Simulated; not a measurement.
# Ga_C in C (Fd-3m), charge +1, part 2 of 2

One charge state (+1) of a substitutional impurity in C (Fd-3m), run in a cell of 128 host atoms with 1 C taken out and 1 Ga put in.

Plane-wave PAW DFT, PBEsol; relaxation and single points of a defect supercell at fixed charge in a uniform background.

So far. Step 2 (Geometry, PBEsol): After 80 cycles the residual stands at 4.9e-4, against 0.041 at cycle 41 and a least value of 2.0e-4. The cap of 80 cycles in the input ended the loop.

## Step 4: Single point

Level of this step: plane-wave PAW DFT, PBEsol; single point of a charged defect supercell on the structure relaxed with PBEsol; PAW set soft_1.

The relaxed structure is kept and the sampling changed to a 2×2×2 shifted mesh. This run also reports how far each state near the gap is spread.

The sampling is now a 2×2×2 shifted mesh.

Contents of qp1.point/input.yaml:

```yaml
crystal:
  checkpoint: "../qp1.relax_smeared.run"
  host: checkpoint
total_charge: 1
basis:
  ecutwfc: 420
  xc_grid: 2
hamiltonian:
  xc: pbesol
  pseudopotentials: { kind: paw, paw: { folder: soft_1 }, xc_functional: pbe }
kpoints:
  mp_grid: { grid: [2, 2, 2], shift: [0.5, 0.5, 0.5] }
scf:
  occupations: { method: fermi_dirac, width: 0.01 }
  max_iter: 80
output:
  forces: true
  eigenvalues: true
  charged_corrections:
    epsilon: 5.87
    static_epsilon: 5.87
    defect_position: [0.5, 0.5, 0.5]
  eigenstates: { localisation: true }
  populations: true
  band_densities: [{ bands: [v1, v1] }, { bands: [c1, c1] }]
  write_density: true
  write_potential: true
  volumetric_format: npy
checkpoint:
  read: "../qp1.relax_smeared.run"
  write: "../qp1.point.run"
  compress: false
  write_wavefunctions: false
  write_every: 100000
```

Launch:

```sh
> dft run input.yaml --threads 4 --pin off --max-ram 7536MiB --backend cpu --events-out ev --progress --plain --runs-dir out
```

Numbers of over 12 decimals in the logs are rounded to 6 here.

The program printed:

```text
[...]
crystal.checkpoint: the structure is that of <dir>, a `relax` run, at its step 13: its result, under pbesol at a charge of 1 e; 128 atoms read, 0 with a starting moment; crystal.structure_sha256 for this input is
[...]
Crystal: 128 atoms, lattice volume = 718.100 Å³
Basis set: ecut = 420 eV, 14163 PW (Γ), exchange–correlation on 144×144×144 points (8 copies of the dense FFT grid, shifted against one another)
Bands: 388, of which v1, the nominal top of the filled ones, is band 260 counted from 1 (259 counted from 0)
Symmetry: 1 space group operations
[...]
k-points: 4 of 8 (time reversal used)
[...]
SCF iter   8: F=-35075.312372 eV  HF=-35075.312372 eV  |F-HF|=1.90e-8  |Δ(HF+E_count)|=   1.58e-7  Δρ=1.32e-6  dr2=2.51e-8  ethr=1.92e-11  ⟨swp⟩=14.8  Hψ=11735  notcnv=0
SCF 1 converged in 8 iterations: F = -35075.312372 eV  dr2 = 2.51e-8
[...]
SCF converged after 8 iterations
Free energy (F): -35075.312372 eV
[...]
Internal energy: -35075.312001 eV  (E = F + TS)
E sigma→0 (E₀):  -35075.312186 eV
Entropy (-TS):   -0.000371 eV (-0.003 meV/atom)
Fermi energy:    13.784447 eV
[...]
--- Forces (eV/Å), atoms counted from 1 ---
  atom   1  C     -0.00186518     0.10018551    -0.00370464
  atom   2  C      0.00531715    -0.09647050     0.00868759
  [... 51 atoms left out ...]
  atom  54  C      0.23694937    -0.80221906     0.17496054
  [... 6 atoms left out ...]
  atom  61  C     -0.14280289     0.27408620    -0.24937021
  [... 15 atoms left out ...]
  atom  77  C     -0.09944571     0.02859231    -0.10821048
  atom  78  C      0.32930240    -0.11814197     0.35050295
  atom  79  C     -0.15399136     0.30173131    -0.20629175
  [... 4 atoms left out ...]
  atom  84  C      0.12844538    -0.82053161     0.26265641
  atom  85  Ga    -0.14236328     0.57538249    -0.18294999
  atom  86  C     -0.02388567    -0.05094617    -0.02141675
  [... 4 atoms left out ...]
  atom  91  C     -0.22299214     0.28649824    -0.16532021
  [... 17 atoms left out ...]
  atom 109  C     -0.20779451     0.31091460    -0.17497434
  [... 19 atoms left out ...]
  max |Σ_I F_I| component: 6.47e-5 eV/Å
--- Charged-cell corrections in eV (Makov–Payne, q = +1.000 e, ε = 5.870) ---
[...]
E_corr1          = +0.395605  (monopole, q²α_M/2εL)
[...]
--- Band table (eV) ---
[...]
[... further k-points left out ...]
--- Löwdin populations: 128 sites ---
  site symbol       q [e]
     0      C      3.9815
     1      C      3.9800
  [... 51 atoms left out ...]
    53      C      4.1970
  [... 6 atoms left out ...]
    60      C      3.9667
  [... 15 atoms left out ...]
    76      C      3.9689
    77      C      4.1140
    78      C      3.9679
  [... 4 atoms left out ...]
    83      C      4.1986
    84     Ga     12.2476
    85      C      4.2636
  [... 4 atoms left out ...]
    90      C      3.9666
  [... 17 atoms left out ...]
   108      C      3.9679
  [... 19 atoms left out ...]
  spilling = 0.003205 (of n_electrons = 520.000000)
--- Band densities, each state counted as filled ---
  window                                       electrons  max residual (eV)  cut levels
  bands: [v1, v1]                               2.000000             4.8e-7           0
  bands: [c1, c1]                               2.000000             7.2e-5           0
```

The job ended after 2.6 min (4 threads of Arm Neoverse V1, shared host; peak memory 4.9 GiB; 9.6 min of CPU time).

Under PBEsol at a 2×2×2 shifted mesh the largest force component on this structure is 0.82 eV/Å, so it isn't at rest in these settings.

From eigenstates.tsv, first k-point; energies on the run's zero. The participation number counts the atoms that a state is spread over, of 128; bands count from 0.

| spin | band | energy (eV) | occupation | participation | largest share on | share |
| --- | --- | --- | --- | --- | --- | --- |
| both | 253 | 12.304 | 2.00 | 108.5 | C2 | 0.02 |
| both | 254 | 12.373 | 2.00 | 105.6 | C10 | 0.02 |
| both | 255 | 12.685 | 2.00 | 94.3 | C86 | 0.04 |
| both | 256 | 13.039 | 2.00 | 60.9 | C84 | 0.06 |
| both | 257 | 13.111 | 2.00 | 66.3 | C78 | 0.08 |
| both | 258 | 13.585 | 2.00 | 13.3 | C86 | 0.23 |
| both | 259 | 13.837 | 0.01 | 26.2 | C84 | 0.11 |
| both | 260 | 14.105 | 0.00 | 23.2 | C78 | 0.16 |
| both | 261 | 18.188 | 0.00 | 111.9 | C77 | 0.02 |
| both | 262 | 18.202 | 0.00 | 115.5 | C52 | 0.01 |
| both | 263 | 18.239 | 0.00 | 118.1 | C128 | 0.02 |

Löwdin populations of the atoms near the centre, and their excess over far atoms of the same element, which can also hold differences between inequivalent host sites (the log counts sites from 0):

| atom | distance from the centre (Å) | electrons | excess |
| --- | --- | --- | --- |
| Ga85 | 0.04 | 12.248 | - |
| C86 | 1.78 | 4.264 | 0.283 |
| C84 | 1.79 | 4.199 | 0.218 |
| C54 | 1.79 | 4.197 | 0.217 |
| C78 | 1.81 | 4.114 | 0.134 |
| C109 | 2.52 | 3.968 | -0.013 |
| C79 | 2.52 | 3.968 | -0.013 |
| C61 | 2.54 | 3.967 | -0.014 |

Smooth density of the highest filled band in the ac plane at fractional y = 0.500, through the centre, with atoms of C and Ga within 0.45 Å of it.

Values in units of 1e-2 Å⁻³, 13 rows by 16 columns, each cell a mean:
```
2.3 0.9 0.0 0.1 0.3 0.1 0.0 0.6 1.7 0.6 0.1 0.1 0.6 0.2 0.1 0.2
0.9 0.5 0.7 0.3 0.3 0.2 0.1 0.5 1.1 0.7 0.2 0.1 0.4 0.3 0.1 0.1
0.2 0.8 3.2 3.1 0.8 0.4 0.6 1.6 3.6 2.0 0.3 0.3 0.5 0.4 0.5 0.5
0.3 0.1 0.3 1.0 2.6 0.5 0.1 1.0 2.3 0.9 0.2 0.1 0.4 0.2 0.1 0.2
0.4 0.2 0.2 1.1 1.2 1.6 1.7 1.5 2.2 1.4 0.9 0.2 0.4 0.2 0.2 0.2
1.1 1.0 2.4 1.5 1.3 5.6 6.3 4.0 5.8 7.2 1.4 1.4 2.3 1.8 0.9 0.8
1.4 0.8 1.4 2.3 2.1 1.0 3.0 5.6 8.7 4.3 1.6 1.7 2.5 2.1 0.6 1.4
0.2 0.2 0.1 0.1 0.7 0.5 0.3 1.7 4.4 4.9 1.4 0.2 0.8 0.5 0.1 0.1
0.1 0.1 0.1 0.1 0.3 0.4 0.4 0.7 2.8 6.1 1.2 0.5 0.5 0.4 0.2 0.1
0.3 0.1 0.1 0.3 0.3 0.2 0.4 1.4 2.1 1.2 1.3 2.4 1.6 0.5 0.2 0.3
0.3 0.1 0.0 0.0 0.3 0.1 0.0 0.8 3.3 1.1 0.6 0.3 3.1 2.3 0.1 0.0
0.1 0.1 0.1 0.1 0.1 0.1 0.1 0.4 1.3 1.4 0.1 0.1 1.1 1.6 0.3 0.3
0.6 0.2 0.2 0.4 0.3 0.1 0.2 0.9 1.6 0.8 0.3 0.3 0.2 0.3 1.2 2.4
```
Columns run along a (10.1 Å), rows up along c (10.1 Å). Atoms in or near the plane, at fractional coordinates: C at (0.00, 0.00), C at (0.00, 0.25), C at (0.00, 0.50), C at (0.00, 0.75), C at (0.25, 0.00), C at (0.25, 0.25), C at (0.24, 0.50), C at (0.24, 0.75), C at (0.50, 0.00), C at (0.50, 0.24), Ga at (0.50, 0.50), C at (0.50, 0.75), C at (0.75, 0.00), C at (0.75, 0.24) and more.

Smooth density of the lowest empty band in the ac plane at fractional y = 0.500, through the centre, with atoms of C and Ga within 0.45 Å of it.

Ten steps, logarithmic in the rise over the least value, from '_' (0.00 Å⁻³) to '@' (0.11 Å⁻³), each cell a mean:
```
....________..::..______..--==--....____..::..________..
......________......______::----::..______::::..________
..::----..______......__..::------::______::----::______
..::==++==::......::::....==++++==--..____::--==--::____
....--++++==::--::..::::::==****++==::....::--==----::..
::....::------==--::..::--==++++==--....::::::::::::::::
....______..::--::______..==++==::______..::..________..
......____....::::::........::====--..____......________
..::--::__..::::++**++----==++++======::__::::::::..____
::--==++--..----++%%##++--++##%%##++==--..--++==--::....
----==++++==--====####**==****##%%**====--==****==----::
====----++++++++====****++@@@@####**==--++++**++==::====
----::..::====----..--++++##@@##++++--..========--..::--
......____......::..__--==++++====--::....--::....____..
__....__________......__::==**##**++::____..::::..______
____....________..::::..__..==##%%##==..__....::::..____
..______................::--====****==::..--::..........
....______....::..______..--++++--::::::--==--::____..::
....________......______::==++==----::..::----..______..
__..__________....______..--++++::....__..--==--..______
__....____________..______::==++++::______::====--..____
____....__________....__..::--==++==::____..==++==::____
______....__....____......--==------::..__..::----::....
....______........____..::--====::........::............
```
Columns run along a (10.1 Å), rows up along c (10.1 Å). Atoms in or near the plane, at fractional coordinates: C at (0.00, 0.00), C at (0.00, 0.25), C at (0.00, 0.50), C at (0.00, 0.75), C at (0.25, 0.00), C at (0.25, 0.25), C at (0.24, 0.50), C at (0.24, 0.75), C at (0.50, 0.00), C at (0.50, 0.24), Ga at (0.50, 0.50), C at (0.50, 0.75), C at (0.75, 0.00), C at (0.75, 0.24) and more.

Electrostatic potential energy in the ac plane at fractional y = 0.500, through the centre, with atoms of C and Ga within 0.45 Å of it. With pseudopotentials it is smooth inside the atoms' cores, unlike the true potential.

Values in eV, 13 rows by 16 columns, each cell a mean:
```
-24   2  13  -1 -24   2  13  -1 -23   2  13  -1 -24   1  13  -1
  2  -4  10  11   4  -3  11  11   3  -4  11  12   3  -3  11  12
-14  -6   0 -25 -14  -6   2 -21 -17  -7   2 -20 -15  -8   1 -21
-33   2  11 -13 -30   5  12  -7 -32   0  12 -10 -33   0  12 -11
  2   2  13  11  -1   6  12  11   7   2  11  13   3   2  12  12
 -7 -12   1 -12  -8  -2   5  11   8  -1   3 -10  -7 -11   1 -10
-37   1   8 -24 -35   5   9  12  14   8  11 -17 -38  -1   9 -20
 -2   4  14  11  -2   6  13  10   9   6  12  12  -1   4  13  11
  0 -12   4   1   0 -12   5   4   5  -3   7   4   1 -11   5   1
-34   0   6 -27 -34   1   6 -26 -32  -3   2 -24 -33   0   6 -27
-12   4  14   7 -12   4  14   5 -15   2  13   6 -16   1  13   7
  2  -9   8   8   2  -9   8   8   2  -9   8   9   3  -9   7   8
-24  -2   3 -27 -25  -2   3 -27 -25  -4   3 -27 -24  -3   1 -27
```
Columns run along a (10.1 Å; values clipped at the 3rd and 97th percentile), rows up along c (10.1 Å). Atoms in or near the plane, at fractional coordinates: C at (0.00, 0.00), C at (0.00, 0.25), C at (0.00, 0.50), C at (0.00, 0.75), C at (0.25, 0.00), C at (0.25, 0.25), C at (0.24, 0.50), C at (0.24, 0.75), C at (0.50, 0.00), C at (0.50, 0.24), Ga at (0.50, 0.50), C at (0.50, 0.75), C at (0.75, 0.00), C at (0.75, 0.24) and more.

From the caveats of place-levels on the PBEsol run of this state at a 2×2×2 shifted mesh, each cut to its opening words:

- charge +1: it parts from the run at its places by a charge that spreads by about 2.3 Å along one vector (1.4 Å or more is wide), by its potential at epsilon 5.87, taken [...]
- charge +1: a band-filling correction moves a carrier to the host's band edge, which changes its energy by -0.083 eV
- charge +1: its alignment with the host at atomic sites is doubtful: the mean over the far sites moves by +0.0509 eV from their farther parts to their nearer, more than [...]

## Step 5: Outcome

```
charge                                                                 : +1
total moment                                                           : none, the run has no spin polarisation
energy gained in the first finished relaxation of this state as set up : 15.57 eV, from the randomly displaced start
largest displacement from the ideal sites                              : 0.27 Å
neighbours of Ga85                                                     : C 1.76, C 1.78, C 1.78, C 1.85, C 2.51, C 2.51, C 2.53, C 2.55, C 2.55, C 2.56, C 2.56, C 2.57, C 2.57 Å
move of Ga85 off its site                                              : 0.04 Å
states at the filling edge                                             : highest filled above lowest empty
```

What this shows: At charge +1 the cell relaxes by 15.57 eV from its start (a figure that depends in part on that start) in its first finished relaxation; after the last one (PBEsol) atoms stand up to 0.27 Å from the ideal sites. place-levels (PBEsol) holds charge +1 at 0 μB (lowest) and 2 μB (0.05 eV over the lowest), and puts (+1/0) at -0.04 eV (with band filling) above the valence top, with a gap of 4.02 eV. The energy fell by 15.574 eV from the randomly displaced start; against the sites as typed, C78 ends farthest off, by 0.27 Å. Against a neutral run at the same places, place-levels reads the difference in charge as wide (2.29 Å where it is widest against the cell, wide from 1.42 Å); the carrier so read can be that of either run. Under PBEsol at a 2×2×2 shifted mesh, the highest filled level lies above the lowest empty one, over k-points or spin channels, under a smearing of 0.01 eV. Under PBEsol at a 2×2×2 shifted mesh, the place-levels run that reads this state adds a band-filling term of -0.08 eV, which it does where it finds carriers beyond a band edge of the host. Fixed occupations did not converge here, and a width of 0.01 eV did. What this leaves open: PBEsol makes the gap too small and tends to spread out bound carriers; force components of up to 0.82 eV/Å remain in a run at the final settings.

[Logs are printed without paths, hosts, clocks, repeated set-up lines and the standing remarks that a program may print on its own settings, such as how far it seeks lower states.]

[Hosts, paths, dates, database ids (printed as entryN), source tags and the programs' standing remarks are cut or masked in the printed files.]

[A defect's name tells the site on which it was built; relaxed atoms can leave that site.]

[For some hosts the program warned that the k-mesh of the response run may be too coarse for force constants and the static dielectric constant; such warnings are not shown here.]
